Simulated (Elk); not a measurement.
# TiCo3: forms of DFT+U

One order of TiCo3 is run under several DFT+U schemes. What changes?

Method: PBE; all-electron APW+lo, Dirac cores, scalar-relativistic bands, in Elk 11.2.3 (patched build).

### 1. Starting point

Symmetry: Pm-3m, No. 221, cubic system. The conventional cell has a = 3.571 Å, b = 3.571 Å, c = 3.571 Å, α = 90.00°, β = 90.00°, γ = 90.00°. Nearest to Ti lie 12 Co at 2.53 Å. Co has 4 Ti at 2.53 Å and 8 Co at 2.53 Å nearest. Farther neighbours are not listed.

### 2. No U

The run without a Hubbard term is the reference.

The last three numbers of an atom's line are a seed field in its sphere. It points against the wanted moment and shrinks by the factor reducebf each loop.

The input, elk.in:

```
tasks
  0
  15

xctype
  20

rgkmax
  7.0

nempty
  12

swidth
  0.002

reducebf
  0.5

epsengy
  1e-05

maxscl
  100

lmaxi
  3

spinpol
  .true.

sppath
  './'

avec
  6.74821199104 0.00000000000 0.00000000000
  0.00000000000 6.74821199104 0.00000000000
  0.00000000000 0.00000000000 6.74821199104

atoms
  2
  'Ti.in'
  1
  0.0000000000 0.0000000000 0.0000000000   0.000000 0.000000 0.000000
  'Co.in'
  3
  0.0000000000 0.5000000000 0.5000000000   0.000000 0.000000 -0.150000
  0.5000000000 0.0000000000 0.5000000000   0.000000 0.000000 -0.150000
  0.5000000000 0.5000000000 0.0000000000   0.000000 0.000000 -0.150000

ngridk
  8 8 8
```

The run is started by

```
$ OMP_NUM_THREADS=4 elk
```

Numbers of over 12 decimals in the logs are rounded to 6 here.

What it wrote:

```text
Warning(gndstate): core states of species 2 leak from the muffin-tin :   0.5964704318E-03

--- INFO.OUT ---
┌─────────────────────────┐
│ Elk code version 11.2.3 │
└─────────────────────────┘

All units are atomic (Hartree, Bohr, etc.)

┌─────────────────────────────────────────────────┐
│ Ground-state run starting from atomic densities │
└─────────────────────────────────────────────────┘

Lattice vectors :
   6.748211991       0.000000000       0.000000000
   0.000000000       6.748211991       0.000000000
   0.000000000       0.000000000       6.748211991

Species : 1 (Ti)
 parameters loaded from : Ti.in
 name : titanium
 nuclear charge    :   -22.00000000
 electronic charge :    22.00000000
 atomic mass :    87256.20317
 muffin-tin radius :    2.360853230
 number of radial points in muffin-tin :    993
 inner part over the whole radius :   0.9878673016E-02
 number on inner part of muffin-tin    :    698
 approximate nuclear radius :   0.6805665174E-04
 number of mesh points to nuclear radius :    325
 atomic positions (lattice), magnetic fields (Cartesian) :
  1 :   0.00000000  0.00000000  0.00000000    0.00000000  0.00000000  0.00000000

Species : 2 (Co)
 parameters loaded from : Co.in
 name : cobalt
 nuclear charge    :   -27.00000000
 electronic charge :    27.00000000
 atomic mass :    107428.6517
 muffin-tin radius :    2.360853230
 number of radial points in muffin-tin :    993
 inner part over the whole radius :   0.9889150726E-02
 number on inner part of muffin-tin    :    700
 approximate nuclear radius :   0.7243775530E-04
 number of mesh points to nuclear radius :    333
 atomic positions (lattice), magnetic fields (Cartesian) :
  1 :   0.00000000  0.50000000  0.50000000    0.00000000  0.00000000 -0.15000000
  2 :   0.50000000  0.00000000  0.50000000    0.00000000  0.00000000 -0.15000000
  3 :   0.50000000  0.50000000  0.00000000    0.00000000  0.00000000 -0.15000000

Total number of atoms per unit cell :    4
Total muffin-tin volume :    220.4730786
 ratio of muffin-tin to unit cell volume :   0.7174463240

Spin treatment :
 spin-polarised
 global magnetic field (Cartesian) :    0.000000000       0.000000000       0.000000000
 collinear magnetisation in z-direction

Number of Bravais lattice symmetries :   48
Number of crystal symmetries         :   48
Crystal has inversion symmetry
Real symmetric eigensolver will be used

k-point grid :      8     8     8
k-point offset :    0.000000000       0.000000000       0.000000000
k-point set is reduced with full crystal symmetry group
Total number of k-points :       35

Muffin-tin radius times maximum |G+k| :    7.000000000
 using average radius
Maximum |G+k| for APW functions       :    2.965029724
Maximum (1/2)|G+k|²                   :    4.395700631
Maximum |G| for potential and density :    12.00000000
Constant for pseudocharge density :    7
 order of it for each species :   14  14
 order of it for pair densities of each species (exact exchange by exxq0 0: 14) :   10  10
Radial integration step length :    1

G-vector grid sizes :     27    27    27
Number of G-vectors :     9045

Maximum angular momentum used for
 APW functions            :    8
 outer part of muffin-tin :    6
 inner part of muffin-tin :    3

Number of empty states         :     48
Total number of valence states :    154
Total number of core states    :     46

Third-order local-orbitals added for an l without core states : T
Total number of local-orbitals :     84

Exchange-correlation functional :     20     0     0
 Perdew-Burke-Ernzerhof, Phys. Rev. Lett. 77, 3865 (1996)
 gradient requirement :    1
 generalised gradient approximation (GGA)

Smearing type :    3
 Fermi-Dirac
Smearing width :   0.2000000000E-02
Effective electronic temperature (K) :    631.5500496

Mixing type :    3
 Broyden mixing, J. Phys. A: Math. Gen. 17, L317 (1984)

Kohn-Sham potential initialised from atomic data

┌──────────────────────────────┐
│ Self-consistent loop started │
└──────────────────────────────┘

┌─────────────────┐
│ Loop number : 1 │
└─────────────────┘

Energies :
 Fermi                       :     0.246473
 sum of occupied eigenvalues :     -2914.5375869818
 electron kinetic            :      5101.0324598782
 core electron kinetic       :      4630.5586569092
 Coulomb                     :     -9914.5727983062
 Coulomb potential           :     -7722.0944489552
 nuclear-nuclear             :     -904.12671586996
 electron-nuclear            :     -10335.999501710
 Hartree                     :      1325.5534192742
 Madelung                    :     -6053.5255738286
 xc potential                :     -293.23615247329
 xc effective B-field        :    -0.134397
 external B-field            :      0.000000
 exchange                    :     -216.33593462165
 correlation                 :     -4.806791
 electron entropic           :    -0.17510910807853E-02
 total energy                :     -5034.6848151458
 (external B-field energy excluded from total)

Density of states at Fermi energy :    134.0954125
 (states/Hartree/unit cell)

Estimated indirect band gap :   0.1431796163E-03
 from k-point 23 to k-point 35
Estimated direct band gap   :   0.2484338605E-02
 at k-point 33

Charges :
 core                        :    46.00000000
 valence                     :    57.00000000
 interstitial                :    3.579063915
 muffin-tins (core leakage)
  species : 1 (Ti)
   atom 1                    :    20.01642609     ( -0.2191136641E-06)
  species : 2 (Co)
   atom 1                    :    26.46817000     (  0.6145610825E-03)
   atom 2                    :    26.46817000     (  0.6145610825E-03)
   atom 3                    :    26.46817000     (  0.6145610825E-03)
 total in muffin-tins        :    99.42093609
 total calculated charge     :    102.9968547
 total charge                :    103.0000000
 error                       :   0.3145331661E-02

Moments :
 interstitial                :  -0.3022276346
 muffin-tins
  species : 1 (Ti)
   atom 1                    :  -0.5093810080
  species : 2 (Co)
   atom 1                    :    1.310874633
   atom 2                    :    1.310874633
   atom 3                    :    1.310874633
 total in muffin-tins        :    3.423242890
 total moment                :    3.121015256

[... earlier loops left out ...]

┌──────────────────┐
│ Loop number : 27 │
└──────────────────┘

Energies :
 Fermi                       :     0.331160
 sum of occupied eigenvalues :     -2904.9822190704
 electron kinetic            :      5104.5258856990
 core electron kinetic       :      4630.5950382827
 Coulomb                     :     -9917.4307813301
 Coulomb potential           :     -7722.1606065087
 nuclear-nuclear             :     -904.12671586996
 electron-nuclear            :     -10341.802163621
 Hartree                     :      1328.4980981608
 Madelung                    :     -6056.3504780758
 xc potential                :     -287.27228621338
 xc effective B-field        :    -0.75212138662864E-01
 external B-field            :      0.000000
 exchange                    :     -216.55978983764
 correlation                 :     -4.807434
 electron entropic           :    -0.17738805180171E-02
 total energy                :     -5034.2738933200
 (external B-field energy excluded from total)

Density of states at Fermi energy :    134.5641390
 (states/Hartree/unit cell)

Estimated indirect band gap :   0.3391927965E-03
 from k-point 9 to k-point 10
Estimated direct band gap   :   0.1318145797E-02
 at k-point 9

Charges :
 core                        :    46.00000000
 valence                     :    57.00000000
 interstitial                :    3.450174589
 muffin-tins (core leakage)
  species : 1 (Ti)
   atom 1                    :    20.51248317     ( -0.2191493689E-06)
  species : 2 (Co)
   atom 1                    :    26.34578075     (  0.5964704318E-03)
   atom 2                    :    26.34578075     (  0.5964704318E-03)
   atom 3                    :    26.34578075     (  0.5964704318E-03)
 total in muffin-tins        :    99.54982541
 total calculated charge     :    102.9969454
 total charge                :    103.0000000
 error                       :   0.3054565478E-02

Moments :
 interstitial                :  -0.1477255035
 muffin-tins
  species : 1 (Ti)
   atom 1                    :  -0.3766781422
  species : 2 (Co)
   atom 1                    :    1.021408397
   atom 2                    :    1.021408397
   atom 3                    :    1.021408397
 total in muffin-tins        :    2.687547048
 total moment                :    2.539821544

┌──────────────────────────────┐
│ Self-consistent loop stopped │
└──────────────────────────────┘

Warning : core states of species 2 leak from the muffin-tin :   0.5964704318E-03

Wrote STATE.OUT
```

Run time: 3.8 min. Hardware: 4 threads of Arm Neoverse V1, shared host; peak memory 0.49 GiB; 15 min of CPU time.

Spin moment in the muffin-tin sphere by atom:

| atom | spin moment in the muffin-tin sphere (μB) |
| --- | --- |
| Ti1 | -0.38 |
| Co2 | 1.02 |
| Co3 | 1.02 |
| Co4 | 1.02 |

This step gave:

- density of states at the Fermi level: 4.945 states/eV/cell
- moment between the spheres: -0.1477 μB
- magnetization: 2.540 μB
- final state: ferrimagnetic

After 27 cycles the largest moment stands at 1.02 μB.

### 3. U = 3.50 eV, J = 0.90 eV on Co d (fully localised)

Fully localised double counting pushes orbitals towards full or empty, which suits localised shells.

elk.in, as its differences from that of step 2:

```diff
@@ -3,2 +3,4 @@
   15
+  33
+  73
 
@@ -52 +54,12 @@
   8 8 8
+
+dft+u
+  1 1
+  2 2 0.128623 0.033074
+
+plot3d
+  0 0 0
+  1 0 0
+  0 1 0
+  0 0 1
+  18 18 18
```

The run is started by

```
$ OMP_NUM_THREADS=4 elk
```

What it wrote:

```text
Warning(gndstate): core states of species 2 leak from the muffin-tin :   0.6066481653E-03
Warning(gndstate): forces or DFT+U at lmaxo under 8 : 6
  [figures from our tests cut]: type lmaxo 8 and lmaxapw 10

--- INFO.OUT ---
┌─────────────────────────┐
│ Elk code version 11.2.3 │
└─────────────────────────┘

All units are atomic (Hartree, Bohr, etc.)

┌─────────────────────────────────────────────────┐
│ Ground-state run starting from atomic densities │
└─────────────────────────────────────────────────┘

Lattice vectors :
   6.748211991       0.000000000       0.000000000
   0.000000000       6.748211991       0.000000000
   0.000000000       0.000000000       6.748211991

Species : 1 (Ti)
 muffin-tin radius :    2.360853230
 atomic positions (lattice), magnetic fields (Cartesian) :
  1 :   0.00000000  0.00000000  0.00000000    0.00000000  0.00000000  0.00000000

Species : 2 (Co)
 muffin-tin radius :    2.360853230
 atomic positions (lattice), magnetic fields (Cartesian) :
  1 :   0.00000000  0.50000000  0.50000000    0.00000000  0.00000000 -0.15000000
  2 :   0.50000000  0.00000000  0.50000000    0.00000000  0.00000000 -0.15000000
  3 :   0.50000000  0.50000000  0.00000000    0.00000000  0.00000000 -0.15000000

Total number of atoms per unit cell :    4
Total muffin-tin volume :    220.4730786
 ratio of muffin-tin to unit cell volume :   0.7174463240

Spin treatment :
 spin-polarised
 global magnetic field (Cartesian) :    0.000000000       0.000000000       0.000000000
 collinear magnetisation in z-direction

Number of Bravais lattice symmetries :   48
Number of crystal symmetries         :   48
Crystal has inversion symmetry
Real symmetric eigensolver will be used

k-point grid :      8     8     8
k-point offset :    0.000000000       0.000000000       0.000000000
k-point set is reduced with full crystal symmetry group
Total number of k-points :       35

Muffin-tin radius times maximum |G+k| :    7.000000000
 using average radius
Maximum |G+k| for APW functions       :    2.965029724
Maximum (1/2)|G+k|²                   :    4.395700631
Maximum |G| for potential and density :    12.00000000
Constant for pseudocharge density :    7
 order of it for each species :   14  14
 order of it for pair densities of each species (exact exchange by exxq0 0: 14) :   10  10
Radial integration step length :    1

G-vector grid sizes :     27    27    27
Number of G-vectors :     9045

Maximum angular momentum used for
 APW functions            :    8
 outer part of muffin-tin :    6

Number of empty states         :     48
Total number of valence states :    154
Total number of core states    :     46

Third-order local-orbitals added for an l without core states : T
Total number of local-orbitals :     84

Exchange-correlation functional :     20     0     0
 Perdew-Burke-Ernzerhof, Phys. Rev. Lett. 77, 3865 (1996)
 gradient requirement :    1
 generalised gradient approximation (GGA)

DFT+U calculation
 fully localised limit (FLL)
 see Phys. Rev. B 52, R5467 (1995)
 species : 2 (Co), l = 2, U =   0.12862300, J =   0.03307400

Smearing type :    3
 Fermi-Dirac
Smearing width :   0.2000000000E-02
Effective electronic temperature (K) :    631.5500496

Mixing type :    3
 Broyden mixing, J. Phys. A: Math. Gen. 17, L317 (1984)

Kohn-Sham potential initialised from atomic data

┌──────────────────────────────┐
│ Self-consistent loop started │
└──────────────────────────────┘

[... earlier loops left out ...]

┌──────────────────┐
│ Loop number : 29 │
└──────────────────┘

Energies :
 Fermi                       :     0.349501
 sum of occupied eigenvalues :     -2904.4665922477
 electron kinetic            :      5104.3146959402
 core electron kinetic       :      4630.4798141225
 Coulomb                     :     -9917.7131094173
 Coulomb potential           :     -7721.2699984047
 nuclear-nuclear             :     -904.12671586996
 electron-nuclear            :     -10343.253710979
 Hartree                     :      1329.6673174315
 Madelung                    :     -6057.0781102150
 xc potential                :     -287.33862473529
 xc effective B-field        :    -0.172666
 external B-field            :      0.000000
 exchange                    :     -216.69590155135
 correlation                 :     -4.801402
 DFT+U                       :     0.858064
 electron entropic           :    -0.43953762415109E-03
 total energy                :     -5034.0380925410
 (external B-field energy excluded from total)

Density of states at Fermi energy :    33.30288669
 (states/Hartree/unit cell)

Estimated indirect band gap :   0.1153946162E-02
 from k-point 35 to k-point 29
Estimated direct band gap   :   0.5312077472E-02
 at k-point 30

Charges :
 core                        :    46.00000000
 valence                     :    57.00000000
 interstitial                :    3.433284182
 muffin-tins (core leakage)
  species : 1 (Ti)
   atom 1                    :    20.51665901     ( -0.2191486459E-06)
  species : 2 (Co)
   atom 1                    :    26.35001894     (  0.6066481653E-03)
   atom 2                    :    26.35001894     (  0.6066481653E-03)
   atom 3                    :    26.35001894     (  0.6066481653E-03)
 total in muffin-tins        :    99.56671582
 total calculated charge     :    102.9967446
 total charge                :    103.0000000
 error                       :   0.3255354376E-02

Moments :
 interstitial                :  -0.2269267200
 muffin-tins
  species : 1 (Ti)
   atom 1                    :  -0.6329496270
  species : 2 (Co)
   atom 1                    :    1.250343073
   atom 2                    :    1.250343073
   atom 3                    :    1.250343073
 total in muffin-tins        :    3.118079591
 total moment                :    2.891152871

┌──────────────────────────────┐
│ Self-consistent loop stopped │
└──────────────────────────────┘

Warning : core states of species 2 leak from the muffin-tin :   0.6066481653E-03

Warning : forces or DFT+U at lmaxo under 8 : 6

Wrote STATE.OUT
```

It took 5.8 min on 4 threads; peak memory 0.49 GiB; 22 min of CPU time.

Spin moment in the muffin-tin sphere by atom:

| atom | spin moment in the muffin-tin sphere (μB) |
| --- | --- |
| Ti1 | -0.63 |
| Co2 | 1.25 |
| Co3 | 1.25 |
| Co4 | 1.25 |

Read from the output:

* density of states at the Fermi level: 1.224 states/eV/cell
* moment between the spheres: -0.2269 μB
* magnetization: 2.891 μB
* final state: ferrimagnetic

The largest spin moment is +0.23 μB from that of the first run.

FDU.OUT:

```text

   2   2 : species, l
  0.1286230000     : F^(0)
  0.2849452308     : F^(2)
  0.1780907692     : F^(4)
  0.1286230000     : U
  0.3307400000E-01 : J
```

In eV, for the first corrected species: U = 3.50, J = 0.90.

### 4. U = 3.50 eV on Co d (around mean field), Slater integrals from a Yukawa potential

The Slater integrals follow from a Yukawa potential fitted to the U, with around-mean-field double counting.

elk.in, as its differences from that of step 3:

```diff
@@ -3,4 +3,2 @@
   15
-  33
-  73
 
@@ -56,10 +54,3 @@
 dft+u
-  1 1
-  2 2 0.128623 0.033074
-
-plot3d
-  0 0 0
-  1 0 0
-  0 1 0
-  0 0 1
-  18 18 18
+  2 5
+  2 2 0.128623
```

The run is started by

```
$ OMP_NUM_THREADS=4 elk
```

What it wrote:

```text
┌─────────────────────────┐
│ Elk code version 11.2.3 │
└─────────────────────────┘

All units are atomic (Hartree, Bohr, etc.)

┌─────────────────────────────────────────────────┐
│ Ground-state run starting from atomic densities │
└─────────────────────────────────────────────────┘

Lattice vectors :
   6.748211991       0.000000000       0.000000000
   0.000000000       6.748211991       0.000000000
   0.000000000       0.000000000       6.748211991

Species : 1 (Ti)
 muffin-tin radius :    2.360853230
[...]
Moments :
 interstitial                :  -0.7569839609E-01
 muffin-tins
  species : 1 (Ti)
   atom 1                    :  -0.3365460695
  species : 2 (Co)
   atom 1                    :   0.9642957264
   atom 2                    :   0.9642957264
   atom 3                    :   0.9642957264
 total in muffin-tins        :    2.556341110
 total moment                :    2.480642714

┌──────────────────────────────┐
│ Self-consistent loop stopped │
└──────────────────────────────┘

Warning : core states of species 2 leak from the muffin-tin :   0.5953815118E-03

Warning : forces or DFT+U at lmaxo under 8 : 6

Wrote STATE.OUT

[key lines of the parts left out:]
total energy                :     -5034.2990963542
```

The job ended after 5.8 min (4 threads; peak memory 0.54 GiB; 22 min of CPU time).

Read from the output:

- density of states at the Fermi level: 2.169 states/eV/cell
- moment between the spheres: -0.07570 μB
- magnetization: 2.481 μB
- final state: ferrimagnetic
- largest moment: 0.9643 μB

The largest spin moment is -0.06 μB from that of the first run.

FDU.OUT:

```text

   2   2 : species, l
  0.1286229991     : F^(0)
  0.2593320445     : F^(2)
  0.2152883126     : F^(4)
  0.1286229991     : U
  0.3390145408E-01 : J
   2.687666783     : screening length λ
```

In eV, for the first corrected species: U = 3.50, J = 0.92.

(Continued in part 2 of 2.)

[Logs and program files are shortened in this print: banners, set-up blocks, solver, clock and traceback lines can be left out without a mark of their own.]

[Logs are printed without paths, hosts, clocks, repeated set-up lines and the standing remarks that a program may print on its own settings, such as how far it seeks lower states.]

[Hosts, paths, dates, database ids (printed as entryN), source tags and the programs' standing remarks are cut or masked in the printed files.]

[Where a cell is said to come from a database of computed structures, the database is the Materials Project.]
